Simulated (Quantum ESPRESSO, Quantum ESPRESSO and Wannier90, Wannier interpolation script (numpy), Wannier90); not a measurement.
## Strain and the Hall conductivities of ZrN

Aim: follow the Hall conductivities of ZrN as the cell is strained.

Program: Quantum ESPRESSO and Wannier90. Level of theory: PBE, plane waves, spinors with spin–orbit coupling; Wannier interpolation. Results are calculated unless marked as measured.

The database entry behind the starting cell differs from later determinations by our own check (an axis about 0.5 % long against later determinations), so it need not match the best structure at ambient conditions.

### 1. The structure

It takes space group Fm-3m (No. 225, cubic). Conventional cell: a = 4.600 Å, b = 4.600 Å, c = 4.600 Å, α = 90.00°, β = 90.00°, γ = 90.00°. Nearest to Zr lie 6 N at 2.30 Å. Nearest to N lie 6 Zr at 2.30 Å. Farther neighbours and most contacts between anions are not listed.

The cell is taken from the Crystallography Open Database. 

### 2. Self-consistent run, Quantum ESPRESSO

Without spin–orbit coupling the spin Hall conductivity of a non-magnetic crystal vanishes, so the run uses two-component states. It also sets the energy scale for the windows of the Wannier step.

Input file scf.in:

```
&control
  calculation = 'scf', prefix = 'w', outdir = './tmp', pseudo_dir = './pseudo'
/
&system
  ibrav = 0, nat = 2, ntyp = 2
  ecutwfc = 71
  occupations = 'smearing', smearing = 'fd', degauss = 0.003675
  nbnd = 31
  noncolin = .true., lspinorb = .true.
/
&electrons
  conv_thr = 1e-09, mixing_beta = 0.4, mixing_mode = 'plain', electron_maxstep = 100
/
CELL_PARAMETERS angstrom
 0.00000000 2.30000000 2.30000000
 2.30000000 0.00000000 2.30000000
 2.30000000 2.30000000 0.00000000
ATOMIC_SPECIES
 Zr 1.0 Zr.upf
 N 1.0 N.upf
ATOMIC_POSITIONS crystal
 Zr 0.50000000 0.50000000 0.50000000
 N 0.00000000 0.00000000 0.00000000
K_POINTS automatic
 8 8 8 0 0 0
```

Run with:

```sh
> OMP_NUM_THREADS=1 mpirun -n 4 pw.x -nk 4 -in scf.in > scf.out
```

Output:

```text
[excerpt: banner, timings and solver notes left out]
Program PWSCF v.7.5 starts
     bravais-lattice index     =            0
     lattice parameter (alat)  =       6.1467  a.u.
     unit-cell volume          =     164.2140 (a.u.)^3
     number of atoms/cell      =            2
     number of atomic types    =            2
     number of electrons       =        17.00
     number of Kohn-Sham states=           31
[...]
Called by electrons:
     Called by c_bands:
     Called by *egterg:
     Called by h_psi:
                                        0.00s GPU  (     311 calls)
     General routines
     Parallel routines
=------------------------------------------------------------------------------=
   JOB DONE.
=------------------------------------------------------------------------------=
=------------------------------------------------------------------------------=
   JOB DONE.
=------------------------------------------------------------------------------=
[key lines of the parts left out:]
!    total energy              =    -122.24338778 Ry
the Fermi energy is    17.6203 ev
convergence has been achieved in  11 iterations
```

Run time: 32 s. Hardware: 4 MPI ranks of Arm Neoverse N1, shared host.

Numbers from this step:

* Fermi energy: 17.62 eV

The run, held to time reversal, converged; its Fermi energy lies at 17.62 eV on this program's zero.

### 3. Non-self-consistent run

This interface needs every point of a uniform mesh, without symmetry, and many empty states for the outer window.

Input file nscf.in:

```
&control
  calculation = 'nscf', prefix = 'w', outdir = './tmp', pseudo_dir = './pseudo', verbosity = 'low'
/
&system
  ibrav = 0, nat = 2, ntyp = 2
  ecutwfc = 71
  occupations = 'smearing', smearing = 'fd', degauss = 0.003675
  nbnd = 40
  noncolin = .true., lspinorb = .true.
  nosym = .true., noinv = .true.
/
&electrons
  conv_thr = 1e-09, mixing_beta = 0.4, mixing_mode = 'plain', electron_maxstep = 100, diago_full_acc = .true.
/
CELL_PARAMETERS angstrom
 0.00000000 2.30000000 2.30000000
 2.30000000 0.00000000 2.30000000
 2.30000000 2.30000000 0.00000000
ATOMIC_SPECIES
 Zr 1.0 Zr.upf
 N 1.0 N.upf
ATOMIC_POSITIONS crystal
 Zr 0.50000000 0.50000000 0.50000000
 N 0.00000000 0.00000000 0.00000000
K_POINTS crystal
125
 0.0000000000 0.0000000000 0.0000000000 0.00800000
 0.0000000000 0.0000000000 0.2000000000 0.00800000
 0.0000000000 0.0000000000 0.4000000000 0.00800000
 ... (the rest of the uniform mesh)
```

Run with:

```sh
> OMP_NUM_THREADS=1 mpirun -n 4 pw.x -nk 4 -in nscf.in > nscf.out
```

Output:

```text
[excerpt: banner, timings and solver notes left out]
[banner, memory and clock lines left out]
     bravais-lattice index     =            0
     lattice parameter (alat)  =       6.1467  a.u.
     unit-cell volume          =     164.2140 (a.u.)^3
     number of atoms/cell      =            2
     number of atomic types    =            2
     number of electrons       =        17.00
     number of Kohn-Sham states=           40
     kinetic-energy cutoff     =      71.0000  Ry
     charge density cutoff     =     284.0000  Ry
[...]
Dense  grid:    13323 G-vectors     FFT dimensions: (  36,  36,  36)
     The potential is recalculated from file :
     ./tmp/w.save/charge-density
     Starting wfcs are   28 randomized atomic wfcs +   12 random wfcs
     Band Structure Calculation
     End of band structure calculation
     Number of k-points >= 100: set verbosity='high' to print the bands.
     the Fermi energy is    17.7148 ev
     (compare with:    17.6203 eV, computed in scf)
     XML data file, pseudopotentials, collected wavefunctions
                                        0.00s GPU  (    1502 calls)
                                        0.00s GPU  (    1502 calls)
```

The job ended after 1.8 min (4 MPI ranks; 7.4 min of CPU time).

### 4. The interface to Wannier90

Overlaps between neighbouring points give spreads and the position operator; the spin matrices serve the spin current.

Input file pw2wan.in:

```
&inputpp
  outdir = './tmp', prefix = 'w', seedname = 'w'
  write_mmn = .true., write_amn = .true., write_spn = .true., spn_formatted = .true.
/
```

Run with:

```sh
> OMP_NUM_THREADS=1 mpirun -n 4 pw2wannier90.x -in pw2wan.in > pw2wannier90.out
```

Output:

```text
[excerpt: banner, timings and solver notes left out]
[banner, memory and clock lines left out]
     Reading nscf_save data
     ./tmp/w.save/
     IMPORTANT: XC functional enforced from input :
     Exchange-correlation= PBE
                           (   1   4   3   4   0   0   0)
     Any further DFT definition will be discarded
     Please, verify this is what you really want
     Reading collected, re-writing distributed wavefunctions
      Spin CASE ( non-collinear )
  Wannier mode is: standalone
  -----------------
  *** Reading nnkp
  -----------------
[...]
0.707107    0.707107    0.707107  2  1  1    1.000000
[... cut ...]
  *** Compute  A projections
  Number of local k points =      125
  AMN calculated
  ---------------
  *** Compute  M
  ---------------
  Number of local k points =      125
  MMN calculated
  ------------------
  *** Compute  Spin
  ------------------
  Number of local k points =      125
  SPIN calculated
  *** Orbital terms are not computed
  *** SHC terms are not computed
  ----------------
  *** Write bands
  ----------------
  *** Plot info is not printed
  *** Parity info is not printed
  ------------
  *** Stop pp
  ------------
     Internal routines:
     Internal routines:
```

The job ended after 28 s (4 MPI ranks; 1.9 min of CPU time).

### 5. Wannier90

The subspace is chosen for smoothness across the zone with the frozen states kept; with no localisation steps the functions are the projections of the trial orbitals on that subspace.

Input file w.win:

```
num_wann = 20
num_bands = 32
exclude_bands = 1-8
dis_win_max = 40.02
dis_froz_max = 20.62
dis_num_iter = 40
dis_conv_tol = 1e-7
dis_mix_ratio = 0.8
num_iter = 0
conv_tol = 1e-6
conv_window = 4
num_print_cycles = 50
guiding_centres = true
spinors = true
spn_formatted = true
write_u_matrices = true
begin projections
f=0.500000,0.500000,0.500000:s;d
f=0.000000,0.000000,0.000000:s;p
end projections
begin unit_cell_cart
ang
 0.00000000 2.30000000 2.30000000
 2.30000000 0.00000000 2.30000000
 2.30000000 2.30000000 0.00000000
end unit_cell_cart
begin atoms_frac
Zr 0.50000000 0.50000000 0.50000000
N 0.00000000 0.00000000 0.00000000
end atoms_frac
mp_grid = 5 5 5
begin kpoints
 0.0000000000 0.0000000000 0.0000000000
 0.0000000000 0.0000000000 0.2000000000
 0.0000000000 0.0000000000 0.4000000000
 ... (the rest of the uniform mesh)
end kpoints
```

Run with:

```sh
> OMP_NUM_THREADS=1 mpirun -n 4 wannier90.x w > wannier90.out
```

Output:

```text
[excerpt: banners, tables of k-points and intermediate centres left out]
                                    SYSTEM
                                    ------
                              Lattice Vectors (Ang)
                    a_1     0.000000   2.300000   2.300000
                    a_2     2.300000   0.000000   2.300000
                    a_3     2.300000   2.300000   0.000000
                   Unit Cell Volume:      24.33400  (Ang^3)
                        Reciprocal-Space Vectors (Ang^-1)
                    b_1    -1.365910   1.365910   1.365910
[...]
 All done: wannier90 exiting
```

Hardware: 4 MPI ranks.

Read from the output:

- gauge-invariant spread: 22.52 Å²
- diagonal spread: 6.48e-5 Å²
- off-diagonal spread: 3.807 Å²
- total spread: 26.32 Å²

Interpolated by postw90 (geninterp) along a path through the zone, the model misses the run's bands near the Fermi energy by 33 meV r.m.s. (96 meV at most).

### 6. Berry-phase sums

Now the model is summed over the zone. Several meshes show the convergence; the finer ones use the symmetry of the state to skip equivalent points.

A script takes Wannier90's subspace and gauge as they are, with no iterations of its own, and reads the exact spin matrices. Pairs of states closer than 0.02 eV are damped in the spin and orbital sums (the key broadening serves the optics alone). Meshes are rounded to multiples of the Wannier mesh, and the results are averaged over the point group, which imposes its zeros and equalities. 

Input file berry.in:

```
seed = w
model = wannier90
reduce_mesh = true
fermi_energy = 17.62029
temperature = 300
threads = 4
electrons = 9
meshes = 35 35 35  80 80 80  120 120 120
outer_window = 1.19 40.02
frozen_window = 1.19 20.62
broadening = 0.05
```

Run with:

```sh
> python berry.py berry.in
```

Output:

```text
Wannier interpolation of Berry-phase quantities

 bands 32, functions 20, k-points 125 (5 5 5), neighbours 8
 states in the outer window: 26 to 30; frozen: 10 to 20
 subspace: Omega_I = 22.5153 A^2 [...]; least singular value of the projections 1.68e-01; [...]; share on the trial orbitals 0.9782
 total spread 26.3220 A^2
   n      centre (A)                     spread (A^2)
   1    2.3000    2.3000    2.3000     2.8417
   2    2.3000    2.3000    2.3000     2.8417
   3    2.3000    2.3000    2.3000     1.0616
   4    2.3000    2.3000    2.3000     1.0616
   5    2.3000    2.3000    2.3000     1.6465
   6    2.3000    2.3000    2.3000     1.6465
[...]
sums are averaged over 96 operations of the point group (48 with time reversal)
 Fermi level of the model for 9 electrons at 300 K: 17.6208 eV (+1 meV from the typed one)
 model ready after 5 s

 anomalous Hall conductivity at the Fermi level (S/cm)
   mesh            T = 0: yz          zx          xy    |  T: yz          zx          xy       seconds   points summed
   35   35   35          0.0         0.0         0.0  |         0.0         0.0         0.0      15.4     42875
   80   80   80          0.0         0.0         0.0  |         0.0         0.0         0.0       6.7     18125
  120  120  120          0.0         0.0         0.0  |         0.0         0.0         0.0      18.6     51625
 mesh 35 35 35: spin Hall z:xy x:yz y:zx     -72.9     -72.9     -72.9; orbital     676.2     676.2     676.2; Nernst   0.000   0.000   0.000
 mesh 80 80 80: spin Hall z:xy x:yz y:zx    -107.6    -107.6    -107.6; orbital     717.1     717.1     717.1; Nernst   0.000   0.000   0.000
 mesh 120 120 120: spin Hall z:xy x:yz y:zx     -89.7     -89.7     -89.7; orbital     692.4     692.4     692.4; Nernst   0.000   0.000   0.000
 largest part removed by the averaging on the shifted mesh 35 35 35 (noise of model and mesh): ahc 0, shc 20, ohc 186

 at the Fermi level, T = 300 K: states below 9.000, density of states 0.666 /eV a cell
[...]
plasma energies xx yy zz (eV):    8.715    8.715    8.715
[...]
spin Hall conductivity ((hbar/e) S/cm); rows current, columns field
   x         0.0        0.0        0.0
             0.0        0.0      -89.7
             0.0       89.7        0.0
   y         0.0        0.0       89.7
             0.0        0.0        0.0
           -89.7        0.0        0.0
   z         0.0      -89.7        0.0
            89.7        0.0        0.0
             0.0        0.0        0.0
 orbital (atom-centred) Hall conductivity ((hbar/e) S/cm); rows current, columns field
   x         0.0        0.0        0.0
             0.0        0.0      692.4
             0.0     -692.4        0.0
   y         0.0        0.0     -692.4
             0.0        0.0        0.0
           692.4        0.0        0.0
   z         0.0      692.4        0.0
          -692.4        0.0        0.0
             0.0        0.0        0.0
[...]
done after 46 s
```

Elapsed: 47 s, on 4 threads; peak memory 0.24 GiB; 3 min of CPU time.

The model follows the run's bands within 1.5 eV of the Fermi energy to 33 meV r.m.s. and 96 meV at worst, inside the 50 and 400 meV that were set as limits.

On the meshes from coarse to fine the spin Hall component z:xy at 300 K reads -73, -108 and -90 (hbar/e) S/cm. The last step changes it by about 20 %, so the sum is not converged.

T = 300 K, mesh [120, 120, 120]. Spin Hall conductivity, z:xy = x:yz = y:zx against shift of the Fermi energy, zero at the neutral filling:

```csv
shift of the Fermi energy (eV),"spin Hall conductivity, z:xy = x:yz = y:zx ((hbar/e) S/cm)"
-1.50,-12.1
-1.40,-11.7
-1.30,-11.5
-1.20,-11.3
-1.10,-11.2
-1.00,-11.2
-0.90,-11.2
-0.80,-11.3
-0.65,-11.7
-0.55,-11.8
-0.45,-7.9
-0.35,13.1
-0.25,7.9
-0.15,-27.7
-0.05,-72.1
0.00,-89.7
0.05,-102
0.15,-109
0.25,-108
0.35,-102
0.45,-96.8
0.55,-91.5
0.65,-85
0.80,-68.5
0.90,-56.8
1.00,-52.8
1.10,-73.4
1.20,-81.3
1.30,-90.3
1.40,-87.4
1.50,-93.1
```

### 7. The state with spin–orbit coupling, Quantum ESPRESSO

The cell is changed (axial strain -0.040, counted from the unstrained cell), and the chain is run anew.

The cell differs from the one that the last finished run ended in (a 3.253 → 3.223 Å, b 3.253 → 3.223 Å, c 3.253 → 3.320 Å, α 60.0 → 59.0°, β 60.0 → 59.0°, γ 60.0 → 62.0°).

scf.in: that of step 2 with these lines changed.

```diff
@@ -14,5 +14,5 @@
 CELL_PARAMETERS angstrom
- 0.00000000 2.30000000 2.30000000
- 2.30000000 0.00000000 2.30000000
- 2.30000000 2.30000000 0.00000000
+ 0.00000000 2.34742767 2.20800000
+ 2.34742767 0.00000000 2.20800000
+ 2.34742767 2.34742767 0.00000000
 ATOMIC_SPECIES
```

Run with:

```sh
> OMP_NUM_THREADS=1 mpirun -n 4 pw.x -nk 4 -in scf.in > scf.out
```

Output:

```text
[excerpt: banner, timings and solver notes left out]
[banner, memory and clock lines left out]
     bravais-lattice index     =            0
     lattice parameter (alat)  =       6.0900  a.u.
     unit-cell volume          =     164.2140 (a.u.)^3
     number of atoms/cell      =            2
     number of atomic types    =            2
     number of electrons       =        17.00
     number of Kohn-Sham states=           31
[...]
The total energy is F=E-TS. E is the sum of the following terms:
     one-electron contribution =      -5.29111603 Ry
     hartree contribution      =      13.43815515 Ry
     xc contribution           =     -26.30467963 Ry
     ewald contribution        =    -104.07988633 Ry
     convergence has been achieved in  11 iterations
     XML data file, charge density, pseudopotentials, collected wavefunctions
                                        0.00s GPU  (     581 calls)
                                        0.00s GPU  (     581 calls)
[key lines of the parts left out:]
!    total energy              =    -122.23806878 Ry
the Fermi energy is    17.6285 ev
```

The job ended after 56 s (4 MPI ranks; 3.7 min of CPU time).

Read from the output:

* Fermi energy: 17.63 eV

The run, held to time reversal, converged; its Fermi energy lies at 17.63 eV on this program's zero.

### 8. Wannier90

Wannier90 is run for this member, with no localisation steps.

w.win: that of step 5 with these lines changed.

```diff
@@ -3,4 +3,4 @@
 exclude_bands = 1-8
-dis_win_max = 40.02
-dis_froz_max = 20.62
+dis_win_max = 39.56
+dis_froz_max = 20.63
 dis_num_iter = 40
@@ -22,5 +22,5 @@
 ang
- 0.00000000 2.30000000 2.30000000
- 2.30000000 0.00000000 2.30000000
- 2.30000000 2.30000000 0.00000000
+ 0.00000000 2.34742767 2.20800000
+ 2.34742767 0.00000000 2.20800000
+ 2.34742767 2.34742767 0.00000000
 end unit_cell_cart
```

Run with:

```sh
> OMP_NUM_THREADS=1 mpirun -n 4 wannier90.x w > wannier90.out
```

Output:

```text
[excerpt: banners, tables of k-points and intermediate centres left out]
                                    SYSTEM
                                    ------
                              Lattice Vectors (Ang)
                    a_1     0.000000   2.347428   2.208000
                    a_2     2.347428   0.000000   2.208000
                    a_3     2.347428   2.347428   0.000000
                   Unit Cell Volume:      24.33400  (Ang^3)
                        Reciprocal-Space Vectors (Ang^-1)
                    b_1    -1.338313   1.338313   1.422823
[...]
 All done: wannier90 exiting
```

This step gave:

* gauge-invariant spread: 22.46 Å²
* diagonal spread: 3.88e-5 Å²
* off-diagonal spread: 3.817 Å²
* total spread: 26.28 Å²

Interpolated by postw90 (geninterp) along a path through the zone, the model misses the run's bands near the Fermi energy by 37 meV r.m.s. (97 meV at most).

[end of part 1 of 2]

[Logs and program files are shortened in this print: banners, set-up blocks, solver, clock and traceback lines can be left out without a mark of their own.]

[Logs are printed without paths, hosts, clocks, repeated set-up lines and the standing remarks that a program may print on its own settings, such as how far it seeks lower states.]

[Hosts, paths, dates, database ids (printed as entryN), source tags and the programs' standing remarks are cut or masked in the printed files.]

[Where a cell is said to come from a database of computed structures, the database is the Materials Project.]

[Lattice constants of own cells that a recipe calls measured were typed without a cited source.]
